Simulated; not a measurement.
# The vacancy V_F in MgF2 (P4_2/mnm) at charge +1

Wanted: the geometry of V_F at charge +1 in MgF2 (P4_2/mnm), and the states that it brings. We take a cell of 72 host atoms with 1 F taken out.

Program: an electronic-structure code. Level of theory: plane-wave PAW DFT, PBEsol; relaxation and single points of a defect supercell at fixed charge in a uniform background. Results are calculated unless marked as measured.

## 1. Starting point

The cell holds 71 atoms: 24 Mg and 47 F. Its edges and angles: a = 9.418 Å, b = 9.418 Å, c = 9.329 Å, α = 90.0°, β = 90.0°, γ = 90.0°. It derives from MgF2 (space group P4_2/mnm). Nearest the centre at fractional (0.402, 0.598, 0.500): Mg25 at 2.02 Å, Mg67 at 2.03 Å, Mg61 at 2.03 Å, F47 at 2.62 Å, F70 at 2.87 Å, F15 at 2.87 Å, F9 at 2.87 Å, F64 at 2.87 Å. The cell carries charge +1.

Structure file:

```xyz
71
Lattice="9.4179 0.0000 0.0000 0.0000 9.4179 0.0000 0.0000 0.0000 9.3288" Properties=species:S:1:pos:R:3 pbc="T T T"
Mg    2.3545    2.3545    1.5548
Mg    0.0000    0.0000    0.0000
F     3.2800    3.2800    0.0000
F     3.7835    0.9255    1.5548
F     1.4290    1.4290    0.0000
F     0.9255    3.7835    1.5548
Mg    2.3545    2.3545    4.6644
Mg    0.0000    0.0000    3.1096
F     3.2800    3.2800    3.1096
F     3.7835    0.9255    4.6644
F     1.4290    1.4290    3.1096
F     0.9255    3.7835    4.6644
Mg    2.3545    2.3545    7.7740
Mg    0.0000    0.0000    6.2192
F     3.2800    3.2800    6.2192
F     3.7835    0.9255    7.7740
F     1.4290    1.4290    6.2192
F     0.9255    3.7835    7.7740
Mg    2.3545    7.0634    1.5548
Mg    0.0000    4.7090    0.0000
F     3.2800    7.9889    0.0000
F     3.7835    5.6344    1.5548
F     1.4290    6.1380    0.0000
F     0.9255    8.4924    1.5548
Mg    2.3545    7.0634    4.6644
Mg    0.0000    4.7090    3.1096
F     3.2800    7.9889    3.1096
F     1.4290    6.1380    3.1096
F     0.9255    8.4924    4.6644
Mg    2.3545    7.0634    7.7740
Mg    0.0000    4.7090    6.2192
F     3.2800    7.9889    6.2192
F     3.7835    5.6344    7.7740
F     1.4290    6.1380    6.2192
F     0.9255    8.4924    7.7740
Mg    7.0634    2.3545    1.5548
Mg    4.7090    0.0000    0.0000
F     7.9889    3.2800    0.0000
F     8.4924    0.9255    1.5548
F     6.1380    1.4290    0.0000
F     5.6344    3.7835    1.5548
Mg    7.0634    2.3545    4.6644
Mg    4.7090    0.0000    3.1096
F     7.9889    3.2800    3.1096
F     8.4924    0.9255    4.6644
F     6.1380    1.4290    3.1096
F     5.6344    3.7835    4.6644
Mg    7.0634    2.3545    7.7740
Mg    4.7090    0.0000    6.2192
F     7.9889    3.2800    6.2192
F     8.4924    0.9255    7.7740
F     6.1380    1.4290    6.2192
F     5.6344    3.7835    7.7740
Mg    7.0634    7.0634    1.5548
Mg    4.7090    4.7090    0.0000
F     7.9889    7.9889    0.0000
F     8.4924    5.6344    1.5548
F     6.1380    6.1380    0.0000
F     5.6344    8.4924    1.5548
Mg    7.0634    7.0634    4.6644
Mg    4.7090    4.7090    3.1096
F     7.9889    7.9889    3.1096
F     8.4924    5.6344    4.6644
F     6.1380    6.1380    3.1096
F     5.6344    8.4924    4.6644
Mg    7.0634    7.0634    7.7740
Mg    4.7090    4.7090    6.2192
F     7.9889    7.9889    6.2192
F     8.4924    5.6344    7.7740
F     6.1380    6.1380    6.2192
F     5.6344    8.4924    7.7740
```

Known beforehand: the electronic dielectric constant, (2.03, 2.03, 2.06), and the static one, (5.73, 5.73, 4.84), from a response run on this crystal (DFPT, PBEsol) at that run's own cell.

The relaxed host is scaled by +1.5 % along all axes; the dielectric constants are those of the unstrained host.

The cell's shortest repeat is 9.3 Å.

## 2. Relaxing the atoms, PBEsol

Each atom starts 0.05 Å or so off its site in a random direction: a symmetric start keeps its symmetry, and would miss off-centre moves and Jahn–Teller distortions. Forces are taken at one point at (¼, ¼, ¼). The cell holds 1 electron fewer than the neutral one, with a uniform background that keeps it neutral on the whole.

File qp1.relax/input.yaml:

```yaml
crystal:
  lattice:
    - [4.70895914, 0.0, 0.0]
    - [0.0, 4.70895914, 0.0]
    - [0.0, 0.0, 3.1095958]
  atoms:
    - { symbol: Mg, position: [0.5, 0.5, 0.5] }
    - { symbol: Mg, position: [0.0, 0.0, 0.0] }
    - { symbol: F, position: [0.69653738, 0.69653738, 0.0] }
    - { symbol: F, position: [0.80346262, 0.19653738, 0.5] }
    - { symbol: F, position: [0.30346262, 0.30346262, 0.0] }
    - { symbol: F, position: [0.19653738, 0.80346262, 0.5] }
  supercell: [2, 2, 3]
  defects: [{ vacancy: 27 }]
total_charge: 1
basis:
  ecutwfc: 420
  xc_grid: 2
hamiltonian:
  xc: pbesol
  pseudopotentials: { kind: paw, paw: { folder: soft_1 }, xc_functional: pbe }
kpoints:
  mp_grid: { grid: [1, 1, 1], shift: [0.25, 0.25, 0.25] }
scf:
  occupations: { method: fixed }
  max_iter: 80
output:
  forces: true
  charged_corrections: { epsilon: [2.03, 2.03, 2.06], static_epsilon: [5.73, 5.73, 4.84] }
relax:
  f_tol: 0.02
  max_steps: 80
  random_displacement: { amplitude: 0.05, seed: 1840 }
checkpoint:
  write: "../qp1.relax.run"
  compress: false
  write_wavefunctions: true
  write_every: 100000
```

The run is started by

```bash
> dft run input.yaml --threads 4 --pin off --max-ram 7536MiB --backend cpu --events-out ev --progress --plain --runs-dir out
```

Numbers of over 12 decimals in the logs are rounded to 6 here.

The program printed:

```text
[... repeated set-up lines and file paths are left out, and long positions are rounded to six places ...]
Engine: dft, aarch64-unknown-linux-gnu
Pseudopotentials: kind: paw
Pseudopotential: Mg, paw, valence charge 10, recommended cutoff 420 eV (normal), soft_1/Mg.paw
Pseudopotential: F, paw, valence charge 7, recommended cutoff 420 eV (normal), soft_1/F.paw
Functional definition: PBEsol
  exchange = pbesol_x
  correlation = pbesol_c
Crystal: 71 atoms, lattice volume = 827.437 Å³
Basis set: ecut = 420 eV, 16167 PW (Γ), exchange–correlation on 128×128×128 points (8 copies of the dense FFT grid, shifted against one another)
Bands: 355, of which v1, the nominal top of the filled ones, is band 284 counted from 1 (283 counted from 0)
Symmetry: 1 space group operations
k-points: 1
Non-local potential: Mg, projectors of the file, l = 0: 3, l = 1: 2, l = 2: 1
Non-local potential: F, projectors of the file, l = 0: 2, l = 1: 2, l = 2: 1
PAW form: soft (Blöchl's): semilocal exchange-correlation on the pseudo side does not see the compensation charge
PAW frozen core: Mg, regenerated for the run's functional, and the local potential with it (the file was generated under x = pbe(κ = 0.804, μ = 0.219515), c = pbe(β = 0.066725))
PAW frozen core: F, regenerated for the run's functional, and the local potential with it (the file was generated under x = pbe(κ = 0.804, μ = 0.219515), c = pbe(β = 0.066725))
PAW one-centre angular grid: Mg, 110 points (default); XC on 64 Gauss nodes
PAW one-centre angular grid: F, 110 points (default); XC on 64 Gauss nodes
Initial density: superposition of atomic densities (chi_scale 0.1, normalization cell, long waves kept (reshape's long-wave potential 0.38 eV rms))
Initial wavefunctions: pseudopotential atomic-orbital guess
Functional: x = pbesol(κ = 0.804, μ = 0.123457), c = pbesol(β = 0.046)
SCF iter   1: F=—  HF=-83657.231270 eV  |F-HF|=—  |Δ(HF+E_count)|=         —  Δρ=1.17e-1  dr2=7.49e1  ethr=3.10e-3  ⟨swp⟩=4.0  Hψ=1053  notcnv=0  defer=69
preconditioner: auto → Resta (q_TF=auto, 2.562 Å⁻¹)  ε∞=3.0  [insulator: Δε(μ)=2.849 eV  Ē_g=17.624 eV  n_scr=250 (ndim 8)  ℏωp=25.0 eV  f_vac=0.012  ε∞_Penn≈3.0]
SCF iter   2: F=—  HF=-83634.909133 eV  |F-HF|=—  |Δ(HF+E_count)|=    2.23e1  Δρ=4.86e-2  dr2=1.67e1  ethr=3.10e-3  ⟨swp⟩=3.0  Hψ=645  notcnv=0  defer=69
SCF iter   3: F=—  HF=-83631.690311 eV  |F-HF|=—  |Δ(HF+E_count)|=    3.22e0  Δρ=1.95e-2  dr2=3.26e0  ethr=2.94e-3  ⟨swp⟩=2.0  Hψ=552  notcnv=0  defer=69
SCF iter   4: F=—  HF=-83630.930793 eV  |F-HF|=—  |Δ(HF+E_count)|=   7.60e-1  Δρ=4.30e-3  dr2=1.95e-1  ethr=5.74e-4  ⟨swp⟩=3.0  Hψ=434  notcnv=0  defer=69
SCF iter   5: F=—  HF=-83630.943013 eV  |F-HF|=—  |Δ(HF+E_count)|=   1.22e-2  Δρ=1.69e-3  dr2=1.73e-2  ethr=3.44e-5  ⟨swp⟩=3.0  Hψ=480  notcnv=0  defer=69
SCF iter   6: F=—  HF=-83630.957427 eV  |F-HF|=—  |Δ(HF+E_count)|=   1.44e-2  Δρ=1.35e-3  dr2=8.80e-3  ethr=3.05e-6  ⟨swp⟩=3.0  Hψ=552  notcnv=0  defer=69
SCF iter   7: F=—  HF=-83630.958100 eV  |F-HF|=—  |Δ(HF+E_count)|=   6.73e-4  Δρ=1.87e-4  dr2=2.26e-4  ethr=1.55e-6  ⟨swp⟩=2.0  Hψ=569  notcnv=0  defer=69
SCF iter   8: F=—  HF=-83630.958500 eV  |F-HF|=—  |Δ(HF+E_count)|=   4.00e-4  Δρ=6.80e-5  dr2=2.73e-5  ethr=3.97e-8  ⟨swp⟩=2.0  Hψ=574  notcnv=0  defer=69
SCF iter   9: F=-83630.958507 eV  HF=-83630.958506 eV  |F-HF|=1.55e-6  |Δ(HF+E_count)|=   5.49e-6  Δρ=2.80e-5  dr2=5.38e-6  ethr=1.76e-9  ⟨swp⟩=4.0  Hψ=1166  notcnv=0
SCF 1 converged in 9 iterations: F = -83630.958507 eV  dr2 = 5.38e-6
  greatest PAW one-centre occupation: 1.000 electrons in one spin orbital (limit 2), on the Mg atom at site 42 (counted from 0), in its partial waves of l = 0
relax step   1: F+E_penalty+E_count = -83630.95850714 eV  Δ(F+E_penalty+E_count) = +0.000e0 eV  max|allowed force component| = 2.650e0 eV/Å  Δτ_max = 0.0000 Å  (9 SCF iters, dr2 threshold 1.00e-5 eV, accepted)
[... the SCF cycles and remarks between the steps are left out from here to the last step ...]
relax step   2: F+E_penalty+E_count = -83632.60136592 eV  Δ(F+E_penalty+E_count) = -1.643e0 eV  max|allowed force component| = 9.574e-1 eV/Å  Δτ_max = 0.1965 Å  (7 SCF iters, dr2 threshold 1.00e-4 eV, accepted)
relax step   3: F+E_penalty+E_count = -83633.29459297 eV  Δ(F+E_penalty+E_count) = -6.932e-1 eV  max|allowed force component| = 6.465e-2 eV/Å  Δτ_max = 0.1547 Å  (7 SCF iters, dr2 threshold 5.73e-5 eV, accepted)
SCF iter   1: F=—  HF=-83633.296517 eV  |F-HF|=—  |Δ(HF+E_count)|=         —  Δρ=1.26e-3  dr2=5.68e-3  ethr=1.06e-5  ⟨swp⟩=6.0  Hψ=750  notcnv=0  defer=69
SCF iter   2: F=—  HF=-83633.295777 eV  |F-HF|=—  |Δ(HF+E_count)|=   7.41e-4  Δρ=6.57e-4  dr2=1.59e-3  ethr=9.99e-7  ⟨swp⟩=2.0  Hψ=641  notcnv=0  defer=69
SCF iter   3: F=—  HF=-83633.295633 eV  |F-HF|=—  |Δ(HF+E_count)|=   1.44e-4  Δρ=9.00e-5  dr2=3.70e-5  ethr=2.80e-7  ⟨swp⟩=2.0  Hψ=574  notcnv=0  defer=69
SCF iter   4: F=—  HF=-83633.297451 eV  |F-HF|=—  |Δ(HF+E_count)|=   1.82e-3  Δρ=3.58e-5  dr2=5.54e-6  ethr=6.52e-9  ⟨swp⟩=2.0  Hψ=548  notcnv=0  defer=67
SCF iter   5: F=—  HF=-83633.297453 eV  |F-HF|=—  |Δ(HF+E_count)|=   2.69e-6  Δρ=1.10e-5  dr2=7.17e-7  ethr=9.75e-10  ⟨swp⟩=2.0  Hψ=548  notcnv=0  defer=67
SCF iter   6: F=-83633.297454 eV  HF=-83633.297454 eV  |F-HF|=1.10e-7  |Δ(HF+E_count)|=   8.47e-7  Δρ=3.45e-6  dr2=9.38e-8  ethr=1.76e-11  ⟨swp⟩=4.0  Hψ=1207  notcnv=0
SCF 4 converged in 6 iterations: F = -83633.297454 eV  dr2 = 9.38e-8
relax step   4: F+E_penalty+E_count = -83633.29745420 eV  Δ(F+E_penalty+E_count) = -2.861e-3 eV  max|allowed force component| = 6.042e-3 eV/Å  Δτ_max = 0.0148 Å  (6 SCF iters, accepted)
NSCF: frozen V_eff on 1 k-points
the band table was solved once a step of the walk had ended and its energy, with any forces and stress, was formed, with the checks that follow a solve (1504 applications of the Hamiltonian). They found nothing against the state; [...]
SCF converged after 6 iterations
Free energy (F): -83633.297454 eV
Harris-Foulkes:  -83633.297454 eV  (|F-HF|=1.10e-7)
Internal energy: -83633.297454 eV  (E = F + TS)
E sigma→0 (E₀):  -83633.297454 eV
Fermi energy:    1.650569 eV
--- Per-component energies (eV) ---
  E_band       = -10143.622210
  E_kinetic    = 11013.115152
  E_local      = -67650.263657  (includes V_loc(G=0)·N_el)
  E_nonlocal   = 8794.396248
  E_hartree    = 23793.867779
  E_xc         = -4215.160199
  E_vxc        = -5443.683943  (∫ρ·V_xc dr)
  E_paw        = -16276.541497  (= ΣΔE_a)
  E_vpaw       = -4444.953993  (= ΣTr[D̂ρ^β])
  E_aug_tail   = 0.033471  (compensation charges beyond the density's cutoff)
  E_ewald      = -39096.152252
  E_core_change = 3.407501  (= ΣΔE_core)
  E_smearing   = -0.000000  (= −TS)
  E_closure    = -0.000000  (closes the sum)
  E_deformation_potential = 12.162759  (in the stress; not in F)
  Σ components = -83633.297454   (vs F -83633.297454, Δ=0.00e0)
--- Forces (eV/Å), atoms counted from 1 ---
  atom   1  Mg    -0.00228662    -0.00200715    -0.00163149
  atom   2  Mg    -0.00246540     0.00264288    -0.00038717
  [... 12 atoms left out ...]
  atom  15  F     -0.00076886     0.00198310    -0.00037117
  [... 9 atoms left out ...]
  atom  25  Mg     0.00091309    -0.00055249     0.00005543
  [... 1 atom left out ...]
  atom  27  F     -0.00027237    -0.00128937     0.00104024
  atom  28  F      0.00193091    -0.00156029     0.00065100
  [... 3 atoms left out ...]
  atom  32  F      0.00187573    -0.00123329    -0.00111059
  [... 1 atom left out ...]
  atom  34  F      0.00237898    -0.00083476    -0.00100557
  [... 12 atoms left out ...]
  atom  47  F     -0.00244626     0.00172428    -0.00056034
  [... 13 atoms left out ...]
  atom  61  Mg     0.00201596    -0.00234332    -0.00215674
  [... 2 atoms left out ...]
  atom  64  F     -0.00135664     0.00044329     0.00111091
  [... 2 atoms left out ...]
  atom  67  Mg     0.00189661    -0.00030802     0.00077935
  [... 4 atoms left out ...]
  max |Σ_I F_I| component: 1.22e-4 eV/Å
--- Charged-cell corrections in eV (Makov–Payne, q = +1.000 e, ε = [5.730, 5.730, 4.840]) ---
  F (periodic)     = -83633.297454  (uncorrected; the corrections below are reported, never added to it)
  E_corr1          = +0.400958  (monopole, q²α_M/2ε̄L, of the cell on which ε is isotropic)
  F Makov-Payne    = -83632.896496  (F + E_corr1; no measured alignment; for a localised charge, not one spread in a band: unchecked)
  no potential alignment in this run, which stands beside a crystal: run the host's input off dft write-host-input, and read the two finished runs by dft place-levels (neither reads a slab, a wire or a sheet, whose cell leaves a vacuum)
--- Band table (eV) ---
  k-point 0: bands = ["-69.3818", "-69.3815", "-69.2698", "-68.9753", [... 347 left out ...] "16.9015", "16.9395", "16.9553", "16.9834"]
--- Relaxed structure (4 steps of the walk, 4 accepted, 0 SCFs on fresh bases) ---
  F+E_penalty+E_count = -83633.29745420 eV   max|allowed force component| = 6.042e-3 eV/Å
  atoms:
    - { symbol: Mg, position: [0.248286, 0.250633, 0.166422] }
    - { symbol: Mg, position: [0.003208, -0.003581, 0.000176] }
    [... 12 atoms left out ...]
    - { symbol: F, position: [0.349793, 0.353705, 0.664570] }
    [... 9 atoms left out ...]
    - { symbol: Mg, position: [0.227662, 0.772018, 0.500178] }
    [... 1 atom left out ...]
    - { symbol: F, position: [0.348457, 0.842431, 0.340488] }
    - { symbol: F, position: [0.157145, 0.651290, 0.340499] }
    [... 3 atoms left out ...]
    - { symbol: F, position: [0.348401, 0.842471, 0.659879] }
    [... 1 atom left out ...]
    - { symbol: F, position: [0.157165, 0.651274, 0.659866] }
    [... 12 atoms left out ...]
    - { symbol: F, position: [0.586513, 0.413192, 0.500196] }
    [... 13 atoms left out ...]
    - { symbol: Mg, position: [0.514971, 0.484667, 0.315881] }
    [... 2 atoms left out ...]
    - { symbol: F, position: [0.645888, 0.649884, 0.335780] }
    [... 2 atoms left out ...]
    - { symbol: Mg, position: [0.514985, 0.484627, 0.684517] }
    [... 4 atoms left out ...]
```

Elapsed: 60 s, on 4 threads of Arm Neoverse V1, shared host; peak memory 1.8 GiB; 3.8 min of CPU time.

Step by step:

```
step  energy less that of the first step (eV)  largest force component (eV/Å)
   1                                   0.0000                          2.6500
   2                                  -1.6429                          0.9574
   3                                  -2.3361                          0.0647
   4                                  -2.3389                          0.0060
```

The atoms that moved most (Å, from the sites as typed, ahead of the random displacement, the mean shift of all atoms taken out):

| atom | dx | dy | dz | length |
| --- | --- | --- | --- | --- |
| Mg25 | -0.203 | 0.204 | 0.000 | 0.288 |
| Mg67 | 0.148 | -0.149 | 0.165 | 0.267 |
| Mg61 | 0.148 | -0.148 | -0.165 | 0.266 |
| F29 | -0.107 | 0.108 | 0.000 | 0.152 |
| F47 | -0.104 | 0.104 | 0.000 | 0.147 |
| F53 | 0.051 | -0.051 | 0.111 | 0.133 |
| F41 | 0.051 | -0.051 | -0.111 | 0.132 |
| F27 | 0.009 | -0.059 | 0.065 | 0.088 |

The largest force component ends at 0.0060 eV/Å, within the tolerance of 0.02 eV/Å. The energy fell by 2.34 eV, counted from the randomly displaced start.

Neighbours of the ideal centre at the end:

| atom | distance (Å) |
| --- | --- |
| Mg61 | 2.287 |
| Mg67 | 2.290 |
| Mg25 | 2.316 |
| F47 | 2.463 |
| F27 | 2.785 |
| F32 | 2.787 |
| F28 | 2.787 |
| F34 | 2.789 |
| F64 | 2.805 |
| F70 | 2.808 |
| F9 | 2.809 |
| F15 | 2.811 |

(Continued in part 2 of 2.)

[Logs are printed without paths, hosts, clocks, repeated set-up lines and the standing remarks that a program may print on its own settings, such as how far it seeks lower states.]

[Hosts, paths, dates, database ids (printed as entryN), source tags and the programs' standing remarks are cut or masked in the printed files.]

[A defect's name tells the site on which it was built; relaxed atoms can leave that site.]

[For some hosts the program warned that the k-mesh of the response run may be too coarse for force constants and the static dielectric constant; such warnings are not shown here.]
